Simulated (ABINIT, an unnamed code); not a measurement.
# Excitons of SrTiO3 (Tausonite) on ever denser meshes, part 2 of 2

How far does the k mesh set the exciton binding of SrTiO3 (Tausonite)?

ABINIT 10.8.3 and the unnamed code; PBE and many-body steps on it, plane waves. Known limits of the many-body steps: not at the basis limit; no spin-orbit coupling; coarse k mesh; bindings not settled in the k mesh.

So far. Step 12 (Empty states on the mesh, 8×8×8 mesh, 37 bands): On this mesh the gap is 1.939 eV.

**13. Denser, shifted k mesh (8×8×8) (continued)**

Mean over the three Cartesian directions of q; broadening 0.15 eV; transition window only. Limits: finite bands, cutoff and mesh; no spin-orbit coupling; exciton not shown settled in the k mesh. ε₂ against photon energy; read off at these points:

```
photon energy (eV)     BSE  no electron-hole interaction  Kohn-Sham, no shift
             0.000       0                             0                    0
             0.250  0.0064                       0.00425               0.0124
             0.500  0.0131                        0.0086               0.0256
             0.750  0.0202                        0.0132               0.0407
             1.000  0.0281                        0.0182               0.0589
             1.250  0.0373                        0.0237               0.0829
             1.500  0.0482                          0.03                0.117
             1.750  0.0617                        0.0374                0.172
             2.000  0.0791                        0.0464                0.282
             2.250   0.103                        0.0575                0.640
             2.500   0.137                        0.0719                 1.34
             2.750   0.192                        0.0917                 2.25
             3.000   0.287                         0.120                 2.75
             3.250   0.511                         0.166                 3.16
             3.500    1.27                         0.251                 3.70
             3.750    3.11                         0.497                 4.04
             4.000    4.24                          1.14                 4.96
             4.250    3.63                          1.98                 6.39
             4.400    3.52                          2.53                 6.97
             4.500    3.63                          2.68                 6.59
             4.750    4.82                          3.06                 4.87
             5.000    5.73                          3.52                 3.98
             5.250    7.02                          4.00                 3.41
             5.300    7.10                          4.03                 3.23
             5.500    5.67                          4.52                 2.81
             5.750    3.32                          6.03                 2.47
             6.000    2.90                          6.94                 2.10
             6.250    4.17                          5.33                 2.03
             6.300    4.20                          5.00                 2.04
             6.500    3.10                          4.11                 1.94
             6.750    2.19                          3.65                 1.65
             7.000    1.72                          2.98                 1.10
             7.250    1.39                          2.55                0.674
             7.500    1.31                          2.23                0.601
             7.750    1.17                          2.03                0.360
             8.000   0.956                          1.96                0.169
             8.250   0.687                          1.75                0.107
             8.500   0.530                          1.33               0.0792
             8.750   0.473                         0.743               0.0631
             9.000   0.284                         0.625               0.0520
             9.250   0.145                         0.443               0.0439
             9.500  0.0876                         0.207               0.0377
             9.750  0.0654                         0.122               0.0328
            10.000  0.0524                        0.0873               0.0289
```

**14. Window without empty bands**

The input, run.abi:

```
acell 3*1.0 Angstrom
rprim 
  3.905280000000 0.000000000000 0.000000000000
  0.000000000000 3.905280000000 0.000000000000
  0.000000000000 0.000000000000 3.905280000000
ntypat 3
znucl 38 22 8
natom 5
typat 1 2 3 3 3
xred 
  0.500000000000 0.500000000000 0.500000000000
  0.000000000000 0.000000000000 0.000000000000
  0.500000000000 0.000000000000 0.000000000000
  0.000000000000 0.500000000000 0.000000000000
  0.000000000000 0.000000000000 0.500000000000
pp_dirpath "pseudos"
pseudos "Sr.upf, Ti.upf, O.upf"
ecut 38
ngkpt 4 4 4
nshiftk 1
shiftk 0 0 0
kptopt 1
chksymbreak 0
istwfk *1
occopt 1
irdwfk 1
optdriver 99
bs_calctype 1
mbpt_sciss 1.573 eV
bs_loband 18
nband 20
bs_exchange_term 1
bs_coulomb_term 11
bs_coupling 0
bs_algorithm 1
bs_freq_mesh 0 7 0.05 eV
zcut 0.15 eV
ecuteps 4
ecutwfn 19
inclvkb 2
irdscr 1
indata_prefix "in"
outdata_prefix "out"
tmpdata_prefix "tmp"
```

Started as:

```bash
OMP_NUM_THREADS=1 mpirun -n 4 abinit run.abi > log
```

The run stopped with an error.

The program's words: BSp%nbnds cannot be smaller than homo while BSp%nbnds = 20 and Dtset%nelect =    40.00

The fault put into this input: window without empty bands.

**15. The runs together**

```
                           run   mesh  transitions  broadening (eV)  direct gap (eV)  lowest state (eV)  binding (eV)  mesh cell's term (eV)  tallest peak (eV)  height
                      excitons  4×4×4         2304             0.15            3.836              3.380         0.456                  0.409               5.10    12.3
    triplet (no exchange term)  4×4×4         2240             0.15            3.836              3.374         0.462                  0.409                  -       -
           beyond Tamm-Dancoff  4×4×4         1024             0.15            3.836              3.380         0.456                  0.409               5.10    12.6
               model screening  4×4×4         2304             0.15            3.836                  -             -                  0.420               5.10    11.7
denser, shifted k mesh (6×6×6)  6×6×6         6480             0.15            3.916                  -             -                  0.280               5.00    7.46
denser, shifted k mesh (8×8×8)  8×8×8         6144             0.15            3.882                  -             -                  0.210               5.30    7.10
```

**16. Outcome**

- excitons: lowest state 3.380 eV (not settled in the k mesh)
- triplet (no exchange term): lowest state 3.374 eV (not settled in the k mesh)
- beyond Tamm-Dancoff: lowest state 3.380 eV (not settled in the k mesh)
- model screening: tallest peak 5.1 eV
- denser, shifted k mesh (6×6×6): tallest peak 5.0 eV
- denser, shifted k mesh (8×8×8): tallest peak 5.3 eV

On the 4×4×4 mesh the lowest exciton lies at 3.380 eV, 0.456 eV below the direct gap; one cell of the mesh carries a screened Coulomb term of 0.41 eV, so this binding is not shown settled. That state is dark or weak; the first strong one lies at 3.388 eV. Bindings below are those of the lowest state. Triplet (no exchange term), against «excitons (4×4×4)»: the lowest state moves by −0.006 eV (keys changed: bs_loband, nband, bs_exchange_term and bs_freq_mesh). Triplets are dark. Beyond Tamm-Dancoff, against «excitons (4×4×4)»: the lowest state stays within 0.01 eV (keys changed: bs_loband, nband, bs_coupling and bs_freq_mesh). Model screening, against «excitons (4×4×4)»: the tallest peak stays (keys changed: bs_coulomb_term, bs_algorithm, irdscr, mdf_epsinf, irdden, bs_haydock_niter and bs_haydock_tol). Denser, shifted k mesh (6×6×6), against «model screening (4×4×4)»: the tallest peak goes from 5.10 eV to 5.00 eV (keys changed: ngkpt, shiftk, kptopt, bs_loband, ecuteps and the band window). Denser, shifted k mesh (8×8×8), against «denser, shifted k mesh (6×6×6)»: the tallest peak goes from 5.00 eV to 5.30 eV (keys changed: ngkpt, bs_loband, nband and the band window). For «beyond Tamm-Dancoff» the program prints the energy to 0.01 eV alone, so further digits and smaller shifts mean nothing. A rigid shift treats all transitions alike. In the G0W0 table the openings from the upper filled bands to the empty bands at the same k run from +1.58 to +1.89 eV (median +1.74), where the shift is +1.57 eV, so peaks stand off by such differences. Lines within a few meV of each other can be one level split by numerical noise, or distinct levels. Screening is static and electronic alone, and only transitions inside the band window count. The 4×4×4 mesh is coarse for this cell, which bears on the long-range parts of exchange and screening. The many-body steps are scalar-relativistic: spin-orbit coupling is not in them.

[Paths, hosts, dates, memory and timing lines, banners, echoed tables and standing remarks are left out of the program output.]

[Logs are printed without paths, hosts, clocks, repeated set-up lines and the standing remarks that a program may print on its own settings, such as how far it seeks lower states.]

[Runs of the session that timed out or met a known fault of the program may be left out.]

[Hosts, paths, dates, database ids (printed as entryN), source tags and the programs' standing remarks are cut or masked in the printed files.]

[G0W0 gaps are taken among the corrected bands and points alone; a level outside them can change the order at an edge.]

[Where the unnamed code stands beside ABINIT at settings called matched, ABINIT's density can come from a denser mesh and the files from another edition; pairs whose starting gaps differed by over 0.03 eV were left out, so agreement reads better than it is.]
